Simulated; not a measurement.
# I-43d (COD entry) Si3N4, size series (28 atoms): repeated cells from small to large, part 2 of 2

Wanted: cost and convergence against size for I-43d (COD entry) Si3N4, size series (28 atoms).

Kohn-Sham DFT, PBE, PAW (set soft_2), plane waves.

So far. Step 4 (Support functions, 28 atoms): The energy lies 97.0 meV/atom above the dense-mesh reference, and 2.6 meV/atom below plane waves of the same size, an offset between the two bases that leaves the sampling error alike. Step 5 (Plane waves, 224 atoms): The energy lies 0.499 meV/atom above the dense-mesh reference.

## 6. Support functions, 224 atoms

The repeated cell is solved at Γ in support functions.

This step: Kohn-Sham DFT, PBE, PAW (set soft_2), localised support functions (medium).

The input, input.yaml:

```yaml
crystal:
  lattice:
    - [6.4747, 0.0, 0.0]
    - [0.0, 6.4747, 0.0]
    - [0.0, 0.0, 6.4747]
  atoms:
    [... the 28 atom lines of step 2 ...]
  supercell: [2, 2, 2]
kpoints:
  mp_grid: { grid: [1, 1, 1] }
hamiltonian:
  xc: pbe
scf:
  occupations: { method: fixed }
  eigensolver: { kind: { support_functions: { accuracy: medium } } }
  max_iter: 150
output:
  forces: true
  eigenvalues: true
```

On the command line:

```
$ dft run input.yaml --threads 4 --pin off --max-ram 8192MiB --backend cpu --events-out ev --progress --plain --runs-dir out
```

Numbers of over 12 decimals in the logs are rounded to 6 here.

What it wrote:

```text
[...]
Crystal: 224 atoms, lattice volume = 2171.446 Å³
Basis set: ecut = 420 eV, 42499 PW (Γ), exchange–correlation on 192×192×192 points (8 copies of the dense FFT grid, shifted against one another)
Bands: 615, of which v1, the nominal top of the filled ones, is band 512 counted from 1 (511 counted from 0)
Symmetry: 1 space group operations
k-points: 1
[...]
SCF iter   1: F=—  HF=-110454.137690 eV  |F-HF|=—  |Δ(HF+E_count)|=         —  Δρ=1.50e-1  dr2=5.20e2  ethr=1.00e-1
[...]
SCF iter   8: F=—  HF=-110400.063687 eV  |F-HF|=—  |Δ(HF+E_count)|=   1.36e-2  Δρ=6.39e-5  dr2=3.68e-5  ethr=1.99e-8  κ⁻¹=8.7e-7(r=6)
SCF iter   9: F=-110400.072377 eV  HF=-110400.072377 eV  |F-HF|=2.49e-8  |Δ(HF+E_count)|=   8.69e-3  Δρ=1.15e-5  dr2=1.49e-6  ethr=3.59e-9
SCF 1 converged in 9 iterations: F = -110400.156382 eV  dr2 = 1.49e-6
[...]
SCF converged after 9 iterations
[...]
Free energy (F): -110400.156382 eV
[...]
Internal energy: -110400.156382 eV  (E = F + TS)
E sigma→0 (E₀):  -110400.156382 eV
Fermi energy:    9.467513 eV
[...]
Σ components = -110400.156382   (vs F -110400.156382, Δ=0.00e0)
--- Forces (eV/Å), atoms counted from 1 ---
  atom   1  Si    -0.07361466    -1.43105085    -1.34113956
  atom   2  Si     0.55315893     0.16138479    -0.45386057
  atom   3  Si    -1.38771396     0.99896688    -0.74885411
  atom   4  Si    -0.85559637     0.77955257    -0.76425139
  atom   5  Si    -1.54469481     0.56818313     1.02242282
  atom   6  Si     1.04863516    -0.80300956    -0.24724813
  [... forces on the other 218 atoms ...]
  max |Σ_I F_I| component: 1.35e-2 eV/Å
--- Band table (eV) ---
[... left out ...]
[...]
```

It took 2.6 min on 4 threads of Arm Neoverse V2, shared host; peak memory 6.2 GiB; 10 min of CPU time.

The program repeats the typed cell 2×2×2 times, 224 atoms in all; totals in the log are those of the whole repeated cell, and force differences are taken after averaging over the copies of each atom.

The energy lies 2.42 meV/atom below the dense-mesh reference, and 2.9 meV/atom below plane waves of the same size, an offset between the two bases that leaves the sampling error alike.

## 7. Cost and error against size

Differences are against the typed cell on a 4×4×4 mesh, which samples like Γ on 1792 atoms (r.m.s. force component 0.960 eV/Å, gap 3.75 eV). Every repeated cell is solved at Γ, and forces are averaged over the copies of each atom. Hardware: 4 threads of Arm Neoverse V2, shared host.

```
atoms  repeats              basis  Δ force, r.m.s. (meV/Å)  Δ energy (meV/atom)  less plane waves of the same size (meV/atom)  gap (eV)  spread among copies (meV/Å)  SCF cycles     time  host memory (GiB)
   28    1×1×1        plane waves                      213                 99.6                                             -                    4.31                            -           7    0.7 s               0.35
   28    1×1×1  support functions                      213                 97.0                                          -2.6                    4.31                            -          11     19 s                1.1
  224    2×2×2        plane waves                     2.54                0.499                                             -                    3.75                            0           7     39 s                3.7
  224    2×2×2  support functions                     2.67                -2.42                                          -2.9                    3.75                            0           9  2.6 min                6.2
```

## 8. The reference in detail

With the settings judged, the reference run is read for its physics.

Length of the force by element:

```
element  coordination  atoms  mean length of the force (eV/Å)  spread  least  most
      N           all     16                             1.28   0.702  0.486  2.91
     Si           all     12                             1.78   0.658  0.734  3.18
```

Löwdin charges by element (they lack the spilled electrons, 0.063 e an atom on average):

```
element  coordination  atoms  mean charge (e)  spread   least    most
      N           all     16           -0.948  0.0061  -0.963  -0.941
     Si           all     12             1.41  0.0101    1.40    1.43
```

States in the cell by windows of 1 eV, zero at the Fermi level; the larger projections on atomic orbitals stand beside the total:

```
from (eV)  to (eV)  total   N p  Si p  Si s
      -14      -10    0.0   0.0   0.0   0.0
      -10       -9    3.5   2.0   0.2   1.1
       -9       -8    9.4   5.5   1.3   2.1
       -8       -7    6.3   3.8   1.0   1.0
       -7       -6    8.8   5.7   2.2   0.5
       -6       -5   12.8   8.9   3.0   0.4
       -5       -4   14.7  11.0   2.9   0.2
       -4       -3   10.9   8.9   1.5   0.1
       -3       -2   10.9   9.5   0.7   0.1
       -2       -1    8.8   7.9   0.4   0.1
       -1        0    9.6   8.9   0.4   0.0
        0        1    0.3   0.2   0.0   0.0
        1        3    0.0   0.0   0.0   0.0
        3        4    0.6   0.0   0.3   0.1
        4        5    7.4   0.6   3.8   0.7
```

With fixed occupations the program's Fermi level is the highest filled level; weight inside the gap is the broadening of levels at its edges.

Between -19 and -14 eV lie 32 more states.

The levels nearest the highest filled one (over half full), pooled over k-points and spins:

```
level less the highest filled one (eV)  occupation
                               -0.0302           2
                               -0.0276           2
                               -0.0254           2
                               -0.0232           2
                               -0.0128           2
                                     0           2
                                  3.75           0
                                  3.81           0
                                  3.83           0
                                  3.84           0
                                  3.85           0
                                  3.86           0
```

Mean Löwdin charges: N -0.95, Si +1.41 e (they miss 1.4 % of the electrons, so they add up to more than the cell's charge). The largest share in the top eV of filled states is N p (95 % of the projected weight), and in the lowest eV of empty states Si p (64 % of the projected weight).

## 9. What came out

```
free energy per atom                             : -492.8554 eV/atom
density                                          : 3.433 g/cm³
pressure                                         : 2.752 GPa
r.m.s. force component                           : 0.9599 eV/Å
gap (highest filled to lowest empty level) : 3.746 eV
wall time of the 5 DFT runs                      : 4.1 min
```

**Reading.** Repeating the cell at Γ samples more k-points: in plane waves the energy difference from the dense mesh goes from 99.6 meV/atom at 28 atoms to 0.499 at 224, and the force difference from 213 to 2.5 meV/Å; the gap goes from 4.31 to 3.75 eV. At equal size the support functions lie 2.6 to 2.9 meV/atom below plane waves, likely because their grid holds more waves than 420 eV; no run tests this. At the largest size the support functions' forces differ from the reference by 0.28 % of the r.m.s. force, which holds the difference of sampling between the two as well as that of the basis.

The highest filled and lowest empty levels differ by 3.75 eV (on the run's k-points); a semilocal functional tends to put such gaps too low.

**Limits.** The geometry starts from published positions, was displaced at random and isn't relaxed at this level: its force components are 0.96 eV/Å r.m.s. The stress is far from hydrostatic: its diagonal is 0.5, 3.4, 4.4 GPa, compression counted positive. The pressure of 2.8 GPa belongs to a cell and atoms that aren't relaxed at this level.

[Logs are printed without paths, hosts, clocks, repeated set-up lines and the standing remarks that a program may print on its own settings, such as how far it seeks lower states.]

[Hosts, paths, dates, database ids (printed as entryN), source tags and the programs' standing remarks are cut or masked in the printed files.]
